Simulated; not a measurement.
## Magnetic state of YCo2Ge2 from several starts: cost of one run

PBE; plane-wave spin-polarised DFT, collinear, PAW, self-consistent single point; PAW set soft_1. The cell holds 10 atoms.

This order needs a doubled cell of 10 atoms.

Contents of input.yaml:

```yaml
crystal:
  lattice:
    - [-3.97, 3.97, 10.06]
    - [0.0, 0.0, 10.06]
    - [0.0, 3.97, 0.0]
  atoms:
    - { symbol: "Y", position: [0.0, 0.0, 0.0] }
    - { symbol: "Y", position: [0.5, 0.0, 0.0] }
    - { symbol: Co, position: [0.0, 0.25, 0.5], spin: 2.0 }
    - { symbol: Co, position: [0.5, 0.25, 0.5], spin: -2.0 }
    - { symbol: Co, position: [0.5, 0.75, 0.5], spin: 2.0 }
    - { symbol: Co, position: [0.0, 0.75, 0.5], spin: -2.0 }
    - { symbol: Ge, position: [0.0, 0.62888054, 0.0] }
    - { symbol: Ge, position: [0.5, 0.62888054, 0.0] }
    - { symbol: Ge, position: [0.0, 0.37111946, 0.0] }
    - { symbol: Ge, position: [0.5, 0.37111946, 0.0] }
magnetization:
  spin_polarized: true
kpoints:
  mp_grid: { grid: [6, 12, 12] }
hamiltonian:
  xc: pbe
  pseudopotentials: { kind: paw, paw: { folder: soft_1 } }
scf:
  occupations: { method: fermi_dirac, width: 0.05 }
  lower_state_search: "off"
checkpoint:
  write: ground.run
  compress: false
  write_wavefunctions: false
  write_every: 100000
```

Launch:

```sh
$ dft run input.yaml --threads 4 --pin off --max-ram 8192MiB --backend cpu --events-out ev --progress --plain --runs-dir out
```

The cutoff in use is 420 eV. For reference, a run of the same kind (5 atoms, 163 k-points, 47 bands, 1,581 plane waves and two spins; 24 SCF cycles) took 61 s and 1.1 GiB on the same hardware.

**Question.** How long does this run take on 4 threads of Intel Xeon Platinum 8488C (Sapphire Rapids), shared host, and how much memory does it need?

A cutoff of 420 eV is a sphere of radius 10.5 Å⁻¹, so a cell of 159 Å³ holds about V·G³/6π² = 3,099 plane waves. Symmetry cuts the 6×12×12 mesh from 864 to 100 points. The run has 100 k-points, 93 bands, 3,129 plane waves and two spins. Taking the work of a cycle as k-points × spins × bands × plane waves, that is 2.4 times the reference, or 2.4 min at the reference's 24 cycles. The run needed as many. One copy of the wavefunctions takes 0.87 GiB at 16 bytes a coefficient, against 0.36 GiB in the reference; grids, projectors and work arrays come on top. Measured: about 73 s, with a peak of 2 GiB. The run was quicker than this simple count says.

[Logs and program files are shortened in this print: banners, set-up blocks, solver, clock and traceback lines can be left out without a mark of their own.]

[Logs are printed without paths, hosts, clocks, repeated set-up lines and the standing remarks that a program may print on its own settings, such as how far it seeks lower states.]

[Hosts, paths, dates, database ids (printed as entryN), source tags and the programs' standing remarks are cut or masked in the printed files.]

[Where a cell is said to come from a database of computed structures, the database is the Materials Project.]
